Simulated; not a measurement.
# EuMg2Sb2: parallel and opposed starts, part 2 of 2

Aim: find out whether EuMg2Sb2 carries moments, and which collinear order costs least.

Plane-wave spin-polarised DFT; first run at PBE with U = 6 eV on Eu f; each input names its own settings.

So far. Step 2 (Order 1, typed as ferro +): The run ends ferromagnetic, with moments up to 6.94 μB.

## 3. Run 2 (antiferro q=(0,1/2,0) +−)

Level of this step: PBE with U = 6 eV on Eu f; plane-wave spin-polarised DFT, collinear, default PAW files, self-consistent single point.

Wavevectors q are in fractions of the reciprocal vectors of the first cell as typed.

Now an order with opposed moments, at the same cutoff and smearing.

The cell is doubled to 10 atoms to hold this order.

input.yaml

```yaml
crystal:
  lattice:
    - [4.695, 0.0, 0.0]
    - [-4.695, 8.1319785416, 0.0]
    - [0.0, 0.0, 7.724]
  atoms:
    - { symbol: Eu, position: [0.0, 0.0, 0.0], spin: 7.0 }
    - { symbol: Eu, position: [0.0, 0.5, 0.0], spin: -7.0 }
    - { symbol: Mg, position: [0.3333333333, 0.3333333334, 0.6308] }
    - { symbol: Mg, position: [0.3333333333, 0.8333333333, 0.6308] }
    - { symbol: Mg, position: [0.6666666667, 0.1666666666, 0.3692] }
    - { symbol: Mg, position: [0.6666666667, 0.6666666666, 0.3692] }
    - { symbol: Sb, position: [0.6666666667, 0.1666666666, 0.7471] }
    - { symbol: Sb, position: [0.6666666667, 0.6666666666, 0.7471] }
    - { symbol: Sb, position: [0.3333333333, 0.3333333334, 0.2529] }
    - { symbol: Sb, position: [0.3333333333, 0.8333333333, 0.2529] }
magnetization:
  spin_polarized: true
kpoints:
  mp_grid: { grid: [8, 4, 6] }
hamiltonian:
  xc: pbe
  hubbard: { sites: [{ species: Eu, l: f, u_eff: 6.0 }] }
scf:
  occupations: { method: fermi_dirac, width: 0.15 }
  lower_state_search: "off"
checkpoint:
  write: ground.run
  compress: false
  write_wavefunctions: false
  write_every: 100000
```

Launch:

```bash
$ dft run input.yaml --threads 4 --pin off --max-ram 8192MiB --backend cpu --events-out ev --progress --plain --runs-dir out
```

Numbers of over 12 decimals in the logs are rounded to 6 here.

Log:

```text
[...]
Crystal: 10 atoms, lattice volume = 294.900 Å³
Basis set: ecut = 420 eV, 5761 PW (Γ)
Bands: 89, of which v1, the nominal top of the filled ones, is band 67 counted from 1 (66 counted from 0)
Symmetry: 4 space group operations
[...]
k-points: 66 of 192
[...]
Starting moments: Σ|m| = 14 μB on 2 of 10 sites
Starting magnetic order: antiferromagnet; a translation exchanges its spin sublattices: spin-degenerate at every k-point
[...]
WARN: the translation (0, 0.5, 0) carries every atom to within crystal.symmetry.tolerance of an atom of its element with the starting moment reversed, but both spin channels are solved: site 2 translated lies 7.07e-11 (fractional; 4.07e-10 Å) from site 3 (counted from 0 in this solve's list of atoms, which can differ from the deck's where the deck declares a space group, asks for a supercell or sets defects), and one [...]
SCF iter   1: F=—  HF=-51170.659305 eV  |F-HF|=—  |Δ(HF+E_count)|=         —  Δρ=1.50e-1 (↑1.50e-1 ↓1.50e-1)  dr2=1.01e1  dr2_m=5.94e1  M=0.000 μB ∫|m|=15.020 μB  β_m=1.00  ethr=3.10e-3  ⟨swp⟩=6.5  Hψ=52382  notcnv=0
[...]
SCF iter  14: F=-51173.332060 eV  HF=-51173.332060 eV  |F-HF|=1.16e-8  |Δ(HF+E_count)|=   1.37e-6  Δρ=1.70e-6 (↑1.70e-6 ↓1.69e-6)  dr2=4.25e-8  dr2_m=1.49e-9  M=-0.000 μB ∫|m|=14.362 μB  ethr=7.46e-11  ⟨swp⟩=15.2  Hψ=60576  notcnv=0
SCF 1, on 89 bands, converged in 14 iterations: F = -51173.332060 eV; the run's SCF on all bands comes behind
[...]
SCF converged after 14 iterations
Magnetization: -0.0000 μB (67.0000 up, 67.0000 down)
Absolute magnetization: 14.3641 μB (∫|ρ↑−ρ↓|, with the PAW one-centre terms)
[...]
Per-site moments (μB) at R_I (Å): [(6.945155, 1.378234), (-6.945155, 1.378234), (-0.00401054, 1.177947), (0.00401054, 1.177947), (0.00401054, 1.177947), (-0.00401054, 1.177947), (-0.00498637, 1.177947), (0.00498638, 1.177947), (0.00498638, 1.177947), (-0.00498637, 1.177947)]
Free energy (F): -51173.332060 eV
[...]
Internal energy: -51173.311300 eV  (E = F + TS)
E sigma→0 (E₀):  -51173.321680 eV
Entropy (-TS):   -0.020760 eV (-2.076 meV/atom)
Fermi energy:    8.178849 eV
[...]
--- Band table (eV; the first three rows and the last of 132) ---
  k-point 0 ↑: bands = [... 63 lower, 6.6358, 7.7989, 7.8008, 7.8887, 8.5589, 9.3677, 9.4888, 10.0181, ... 18 higher]
  k-point 1 ↑: bands = [... 63 lower, 6.7603, 7.3138, 7.6912, 7.6932, 8.6163, 9.3461, 9.9048, 10.0263, ... 18 higher]
  k-point 2 ↑: bands = [... 63 lower, 6.8179, 6.9467, 7.4548, 7.4576, 8.7477, 9.3314, 9.7098, 10.1014, ... 18 higher]
  k-point 65 ↓: bands = [... 63 lower, 6.2999, 6.4468, 6.6374, 6.8071, 9.5605, 9.6340, 9.8599, 9.8737, ... 18 higher]
Bands: 91, of which v1, the nominal top of the filled ones, is band 67 counted from 1 (66 counted from 0)
[...]
the translation (0, 0.5, 0) carries every atom to within crystal.symmetry.tolerance of an atom of its element with the starting moment reversed, but both spin channels are solved: site 2 translated lies 7.07e-11 (fractional; 4.07e-10 Å) from site 3 (counted from 0 in this solve's list of atoms, which can differ from the deck's where the deck declares a space group, asks for a supercell or sets defects), and one chann [...]
[...]
SCF iter   3: F=-51173.332060 eV  HF=-51173.332060 eV  |F-HF|=1.27e-8  |Δ(HF+E_count)|=   4.82e-9  Δρ=9.91e-7 (↑9.87e-7 ↓9.91e-7)  dr2=1.75e-8  dr2_m=5.24e-10  M=0.000 μB ∫|m|=14.362 μB  ethr=2.33e-11  ⟨swp⟩=1.1  Hψ=24649  notcnv=0
SCF 2 converged in 3 iterations: F = -51173.332060 eV  dr2 = 1.75e-8
[...]
SCF converged after 17 iterations (14 of them on 89 bands)
Magnetization: 0.0000 μB (67.0000 up, 67.0000 down)
Absolute magnetization: 14.3641 μB (∫|ρ↑−ρ↓|, with the PAW one-centre terms)
[...]
Per-site moments (μB) at R_I (Å): [(6.945155, 1.378234), (-6.945155, 1.378234), (-0.00401043, 1.177947), (0.00401047, 1.177947), (0.00401047, 1.177947), (-0.00401043, 1.177947), (-0.00498648, 1.177947), (0.0049864, 1.177947), (0.0049864, 1.177947), (-0.00498648, 1.177947)]
Free energy (F): -51173.332060 eV
[...]
Internal energy: -51173.311299 eV  (E = F + TS)
E sigma→0 (E₀):  -51173.321679 eV
Entropy (-TS):   -0.020761 eV (-2.076 meV/atom)
Fermi energy:    8.178866 eV
[...]
--- Band table (eV; the first three rows and the last of 132) ---
  k-point 0 ↑: bands = [... 63 lower, 6.6358, 7.7989, 7.8008, 7.8887, 8.5589, 9.3677, 9.4888, 10.0181, ... 20 higher]
  k-point 1 ↑: bands = [... 63 lower, 6.7604, 7.3138, 7.6912, 7.6932, 8.6163, 9.3461, 9.9049, 10.0263, ... 20 higher]
  k-point 2 ↑: bands = [... 63 lower, 6.8179, 6.9467, 7.4548, 7.4576, 8.7477, 9.3314, 9.7098, 10.1014, ... 20 higher]
  k-point 65 ↓: bands = [... 63 lower, 6.3000, 6.4468, 6.6374, 6.8071, 9.5605, 9.6340, 9.8599, 9.8737, ... 20 higher]
Occupation matrices written to <dir>
```

Wall time 2.5 min (4 threads of Arm Neoverse V1, shared host); peak memory 3 GiB; 9.8 min of CPU time.

Site moment by atom:

```csv
atom,site moment (μB)
Eu1,6.95
Eu2,-6.95
Mg3,0.00
Mg4,0.00
Mg5,0.00
Mg6,0.00
Sb7,0.00
Sb8,0.00
Sb9,0.00
Sb10,0.00
```

The run ends antiferromagnetic, with moments up to 6.95 μB, 0.0714 meV an atom above the first run in free energy.

## 4. Ranking

Lowest of the starts tried; no proof of the ground state. Ranking, by row:

```csv
typed order,final state,order kept,energy over the lowest (meV an atom),energy (meV a magnetic atom),largest moment (μB),net moment (μB a cell),atoms
ferro +,ferromagnetic,yes,0,0,6.942,7.002,5
"antiferro q=(0,1/2,0) +-",antiferromagnetic,yes,0.071,0.357,6.945,0,10
```

## 5. What came out

```yaml
lowest_state_found: ferromagnetic (typed ferro +)
largest_site_moment_in_that_state: 6.94 μB
net_moment_a_cell_in_that_state: 7 μB
next_state: antiferromagnetic, 0.357 meV a magnetic atom higher
```

**Reading.** Of the runs that finished, the ferromagnetic state from the start «ferro +» lies lowest, with moments up to 6.94 μB, 0.36 meV a magnetic atom below the next, an antiferromagnetic state. The two lowest states lie so close that the mesh, the functional or spin–orbit coupling could swap them. The moments on Eu change by no more than 1 % between the orders, so they keep their size. The smearing matters: by the energies extrapolated to zero width, «antiferro q=(0,1/2,0) +−» would come first. These are free energies at a smearing of 0.15 eV; extrapolated to zero width the step to the next state is -0.0495 meV a magnetic atom.

**Limits.** Only 2 distinct end states were reached, which is no proof of the ground state: further patterns and wavevectors are not in the ranking. Computed site moments are spin alone, and a bulk measurement is set against the net moment of the parallel state; measured ones hold the orbital part as well. The cell is a database entry; whether it is the phase that this substance takes at low temperature was not checked, so the results belong to this structure alone. The program's own search for lower states was off in the run that this rests on. The 4f shell is half filled, so it carries no orbital moment to first order.

Comparison with the measured values:

| quantity | measured | PBE with U = 6 eV on Eu f |
| --- | --- | --- |
| moment (net of the parallel state, a Eu) (μB) | 7 | 7.00 (+0.0 %) |

Measured values from arxiv:2204.05261 (2022).

**Verdict.** The moment matches within 0.05 %. No cell relaxation is part of this session.

[Logs and program files are shortened in this print: banners, set-up blocks, solver, clock and traceback lines can be left out without a mark of their own.]

[Logs are printed without paths, hosts, clocks, repeated set-up lines and the standing remarks that a program may print on its own settings, such as how far it seeks lower states.]

[Hosts, paths, dates, database ids (printed as entryN), source tags and the programs' standing remarks are cut or masked in the printed files.]

[Where a cell is said to come from a database of computed structures, the database is the Materials Project.]
